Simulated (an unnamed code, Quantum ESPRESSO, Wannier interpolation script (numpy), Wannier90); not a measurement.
# MnO: Hall conductivities by two programs, part 2 of 2

The same cell of MnO goes through two programs. Which numbers are robust?

unnamed code, and Quantum ESPRESSO with Wannier90; PBE, plane waves, spinors with spin–orbit coupling; Wannier interpolation.

So far. Step 4 (Berry-phase sums): On the meshes from coarse to fine the spin Hall component z:xy at 300 K reads -7, -5 and -6 (hbar/e) S/cm. The value is small, and the last step changes it by about 1. Step 5 (The state with spin–orbit coupling, Quantum ESPRESSO): The run ends ferromagnetic, in the typed pattern.

### Step 7. The interface to Wannier90

Level of this step: PBE plane-wave DFT on spinors with spin-orbit coupling, PseudoDojo norm-conserving fully relativistic potentials; Wannier functions (Quantum ESPRESSO).

Overlaps between neighbouring points give spreads and the position operator; the spin matrices serve the spin current.

Contents of pw2wan.in:

```
&inputpp
  outdir = './tmp', prefix = 'w', seedname = 'w'
  write_mmn = .true., write_amn = .true., write_spn = .true., spn_formatted = .true.
/
```

On the command line:

```bash
OMP_NUM_THREADS=1 mpirun -n 2 pw2wannier90.x -in pw2wan.in > pw2wannier90.out
```

Log:

```text
[excerpt: banner, timings and solver notes left out]
[banner, memory and clock lines left out]
     Reading nscf_save data
     ./tmp/w.save/
     IMPORTANT: XC functional enforced from input :
     Exchange-correlation= PBE
                           (   1   4   3   4   0   0   0)
     Any further DFT definition will be discarded
     Please, verify this is what you really want
     Check: negative core charge=   -0.000012
     Reading collected, re-writing distributed wavefunctions
      Spin CASE ( non-collinear )
  Wannier mode is: standalone
  -----------------
[...]
0.000000    0.000000    0.000000  0  1  1    1.000000
[... cut ...]
  *** Compute  A projections
  Number of local k points =      125
  AMN calculated
  ---------------
  *** Compute  M
  ---------------
  Number of local k points =      125
  MMN calculated
  ------------------
  *** Compute  Spin
  ------------------
  Number of local k points =      125
  SPIN calculated
  *** Orbital terms are not computed
  *** SHC terms are not computed
  ----------------
  *** Write bands
  ----------------
  *** Plot info is not printed
  *** Parity info is not printed
  ------------
  *** Stop pp
  ------------
     Internal routines:
     Internal routines:
```

### Step 8. Wannier90

The subspace is chosen for smoothness across the zone with the frozen states kept; with no localisation steps the functions are the projections of the trial orbitals on that subspace.

Contents of w.win:

```
num_wann = 20
num_bands = 32
exclude_bands = 1-8
dis_win_max = 33.98
dis_froz_max = 14.88
dis_num_iter = 100
dis_conv_tol = 1e-7
dis_mix_ratio = 0.8
num_iter = 0
conv_tol = 1e-6
conv_window = 4
num_print_cycles = 50
guiding_centres = true
spinors = true
spn_formatted = true
write_u_matrices = true
begin projections
f=0.000000,0.000000,0.000000:s;d
f=0.500000,0.500000,0.500000:s;p
end projections
begin unit_cell_cart
ang
 0.00000000 2.22300000 2.22300000
 2.22300000 0.00000000 2.22300000
 2.22300000 2.22300000 0.00000000
end unit_cell_cart
begin atoms_frac
Mn 0.00000000 0.00000000 0.00000000
O 0.50000000 0.50000000 0.50000000
end atoms_frac
mp_grid = 5 5 5
begin kpoints
 0.0000000000 0.0000000000 0.0000000000
 0.0000000000 0.0000000000 0.2000000000
 0.0000000000 0.0000000000 0.4000000000
 ... (the rest of the uniform mesh)
end kpoints
```

On the command line:

```bash
OMP_NUM_THREADS=1 mpirun -n 2 wannier90.x w > wannier90.out
```

Log:

```text
[excerpt: banners, tables of k-points and intermediate centres left out]
                                    SYSTEM
                                    ------
                              Lattice Vectors (Ang)
                    a_1     0.000000   2.223000   2.223000
                    a_2     2.223000   0.000000   2.223000
                    a_3     2.223000   2.223000   0.000000
                   Unit Cell Volume:      21.97093  (Ang^3)
                        Reciprocal-Space Vectors (Ang^-1)
                    b_1    -1.413222   1.413222   1.413222
[...]
 All done: wannier90 exiting
```

This step gave:

| Property | Result |
| --- | --- |
| gauge-invariant spread | 13.13 Å² |
| diagonal spread | 5.23e-6 Å² |
| off-diagonal spread | 2.838 Å² |
| total spread | 15.97 Å² |

Interpolated by postw90 (geninterp) along a path through the zone, the model misses the run's bands near the Fermi energy by 35 meV r.m.s. (210 meV at most).

### Step 9. Berry-phase sums

The same sums are made on Wannier90's model.

A script takes Wannier90's subspace and gauge as they are, with no iterations of its own, and reads the exact spin matrices. Pairs of states closer than 0.02 eV are damped in the spin and orbital sums (the key broadening serves the optics alone). Meshes are rounded to multiples of the Wannier mesh, and the results are averaged over the point group, which imposes its zeros and equalities. Vectors are given as (σ_yz, σ_zx, σ_xy). The axis is that of the majority spin, which the programs print as a positive magnetization (up less down electrons); the magnetic moment of electrons points against their spin, so papers that count along it give the other sign.

Contents of berry.in:

```
seed = w
model = wannier90
reduce_mesh = true
fermi_energy = 13.42110
temperature = 300
threads = 2
electrons = 13
moments = -0.000 0.000 4.105  -0.000 0.000 0.247
meshes = 30 30 30  65 65 65  100 100 100
outer_window = -7.01 33.98
frozen_window = -7.01 14.88
broadening = 0.05
plane = -0.5 -0.5 -0.0  1 0 0  0 1 0
plane_points = 61
node_window = 0.2
node_mesh = 14
```

On the command line:

```bash
python berry.py berry.in
```

Log:

```text
Wannier interpolation of Berry-phase quantities

 bands 32, functions 20, k-points 125 (5 5 5), neighbours 8
 states in the outer window: 28 to 31; frozen: 13 to 18
 subspace: Omega_I = 13.1343 A^2 [...]; least singular value of the projections 3.42e-01; [...]; share on the trial orbitals 0.9951
 total spread 15.9726 A^2
   n      centre (A)                     spread (A^2)
   1    0.0000    0.0000    0.0000     2.0434
   2    0.0000    0.0000    0.0000     2.1391
   3    0.0000    0.0000    0.0000     0.5216
   4    0.0000    0.0000    0.0000     0.5451
   5    0.0000    0.0000    0.0000     0.5828
   6    0.0000    0.0000    0.0000     0.7259
[...]
sums are averaged over 16 operations of the point group (8 with time reversal)
 Fermi level of the model for 13 electrons at 300 K: 13.4083 eV (-13 meV from the typed one)
 model ready after 7 s

 anomalous Hall conductivity at the Fermi level (S/cm)
   mesh            T = 0: yz          zx          xy    |  T: yz          zx          xy       seconds   points summed
   30   30   30          0.0         0.0       -14.3  |         0.0         0.0        18.2      11.7     27000
   65   65   65          0.0         0.0     -1481.5  |         0.0         0.0      -106.5      10.6     24500
  100  100  100          0.0         0.0       -33.5  |         0.0         0.0       -35.4      33.9     80125
 mesh 30 30 30: spin Hall z:xy x:yz y:zx      -7.6      -3.3      -3.3; orbital    -211.0    -213.2    -211.1; Nernst   0.000   0.000   0.054
 mesh 65 65 65: spin Hall z:xy x:yz y:zx      -6.5      -3.3      -3.3; orbital    -201.7    -201.0    -202.4; Nernst   0.000   0.000  -0.472
 mesh 100 100 100: spin Hall z:xy x:yz y:zx      -6.4      -3.3      -3.3; orbital    -205.5    -206.4    -205.6; Nernst   0.000   0.000  -0.246
 largest part removed by the averaging on the shifted mesh 30 30 30 (noise of model and mesh): ahc 13, shc 2, ohc 18

 at the Fermi level, T = 300 K: states below 13.000, density of states 0.960 /eV a cell
 anomalous Nernst conductivity yz zx xy (A/(m K)):     0.000     0.000    -0.246
 plasma energies xx yy zz (eV):    3.311    3.311    3.305
 spin moment of the model (muB):    0.000    0.000    4.831
 orbital moment about the atoms (muB):   0.0000   0.0000   0.0064
 spin Hall conductivity ((hbar/e) S/cm); rows current, columns field
   x         0.0        0.0        0.0
             0.0        0.0       -3.3
             0.0        3.3        0.0
   y         0.0        0.0        3.3
             0.0        0.0        0.0
            -3.3        0.0        0.0
   z         0.0       -6.4        0.0
             6.4        0.0        0.0
             0.0        0.0        0.0
 orbital (atom-centred) Hall conductivity ((hbar/e) S/cm); rows current, columns field
   x         0.0        0.0        0.0
             0.0        0.0     -206.4
             0.0      205.6        0.0
   y         0.0        0.0      206.4
             0.0        0.0        0.0
          -205.6        0.0        0.0
   z         0.0     -205.5        0.0
           205.5        0.0        0.0
             0.0        0.0        0.0
[...]
curvature map on 61 x 61 points: largest |Omega| x y z (A^2)     1157.8     1157.8      933.0

 touching points of neighbouring bands within 0.2 eV: 0 found (1 s; the search isn't exhaustive)
    k (fractional)              lower band  E-EF (eV)  Chern number

 done after 66 s
```

Wall time 66 s (2 threads); peak memory 0.24 GiB.

The model follows the run's bands within 1.46 eV of the Fermi energy to 35 meV r.m.s. and 210 meV at worst, inside the 50 and 400 meV that were set as limits.

On the meshes from coarse to fine the Hall conductivity along the spin axis at 300 K reads 18, -106 and -35 S/cm. The last step changes it by about 201 %, so the sum is not converged.

On the meshes from coarse to fine the spin Hall component z:xy at 300 K reads -8, -6 and -6 (hbar/e) S/cm. The value is small.

### Step 10. Side by side

Potentials: norm-conserving in the unnamed code, norm-conserving in Quantum ESPRESSO (the same PseudoDojo files). Cutoffs 1040 and 898 eV, self-consistent meshes 8×8×8 and 8×8×8, smearing 0.05 and 0.05 eV.

| quantity | unnamed code | Quantum ESPRESSO |
| --- | --- | --- |
| Hall conductivity along the spin axis (S/cm) | -47 | -35 |
| spin Hall conductivity ((hbar/e) S/cm) | -6 | -6 |
| miss along the path near the Fermi energy, r.m.s. (eV) | 0.02365 | 0.0348 |

The runs together. Anomalous Hall conductivity against shift of the Fermi energy, zero at the neutral filling:

| shift of the Fermi energy (eV) | unnamed code (S/cm) | Quantum ESPRESSO (S/cm) |
| --- | --- | --- |
| -1.50 | -56.4 | -96.6 |
| -1.35 | -108 | -85 |
| -1.20 | -37.9 | -72.2 |
| -1.05 | -39.6 | -64.9 |
| -0.95 | -55.4 | -59.7 |
| -0.80 | -71 | -67.9 |
| -0.65 | -60.2 | -75.1 |
| -0.50 | -65.4 | -68.6 |
| -0.35 | -73.5 | -54.4 |
| -0.20 | -59.8 | -73.4 |
| -0.05 | -38.4 | -52.7 |
| 0.00 | -46.6 | -35.4 |
| 0.05 | -35.3 | -19.9 |
| 0.20 | -4.2 | -3.9 |
| 0.35 | -5 | -5 |
| 0.50 | -6.5 | -6.5 |
| 0.65 | -7.1 | -9.1 |
| 0.80 | -20.2 | -34.3 |
| 0.95 | -54.8 | -46.6 |
| 1.05 | -54.9 | -36.2 |
| 1.20 | -91.1 | -101 |
| 1.35 | -131 | -26.4 |
| 1.50 | -131 | -18.3 |

### Step 11. Summary of results

```
Hall conductivity along the spin axis, unnamed          : -47 S/cm
Hall conductivity along the spin axis, Quantum ESPRESSO : -35 S/cm
spin Hall conductivity, unnamed                         : -6 (hbar/e) S/cm
spin Hall conductivity, Quantum ESPRESSO                : -6 (hbar/e) S/cm
```

What this shows: At the Fermi energy the Hall values are small in both programs, -47 and -35. At the Fermi energy the spin Hall values are small in both programs, -6 and -6. In doubt for the unnamed code: the Hall value (not converged in the mesh). A shift of the Fermi energy by ±0.1 eV moves the largest component of the unnamed-code model between -46.6 and -15.4 S/cm, so doping, disorder or another functional can change it much. In doubt for Quantum ESPRESSO: the Hall value (not converged in the mesh). Over the scan the two curves (xy) lie furthest apart at a shift of 1.40 eV (-138 against -1.5), which is 91 % of the larger curve's peak. Both models are summed by one script on like meshes, so this tests the states and the Wannier functions, not the sum. The spin operators differ too: projected for the unnamed code, exact for Quantum ESPRESSO. postw90, at 0 K, on coarse meshes and at the typed Fermi energy, gives a Hall vector of (0, 0, 1) S/cm on 20×20×20 and a spin Hall component z:xy of -1.5 on 25×25×25; sums at 0 K on such meshes scatter, so these are rough checks. The self-consistent runs give net moments of 4.85 and 4.84 μB a cell. In the results only the spin Hall component with the spin along the moments is given; where spin–orbit splittings are small, it also hangs on the damping of close pairs (0.02 eV here). Only the intrinsic part is computed; wherever there are carriers, scattering adds side-jump and skew parts of either sign. The typed magnetic state was kept; it was not shown to be the lowest, and a real sample may order otherwise. Without a Hubbard U, semilocal functionals describe the d shells of such compounds poorly.

[Logs and program files are shortened in this print: banners, set-up blocks, solver, clock and traceback lines can be left out without a mark of their own.]

[Logs are printed without paths, hosts, clocks, repeated set-up lines and the standing remarks that a program may print on its own settings, such as how far it seeks lower states.]

[Hosts, paths, dates, database ids (printed as entryN), source tags and the programs' standing remarks are cut or masked in the printed files.]

[Where a cell is said to come from a database of computed structures, the database is the Materials Project.]

[Lattice constants of own cells that a recipe calls measured were typed without a cited source.]

[This study's Quantum ESPRESSO runs used version 7.5.]
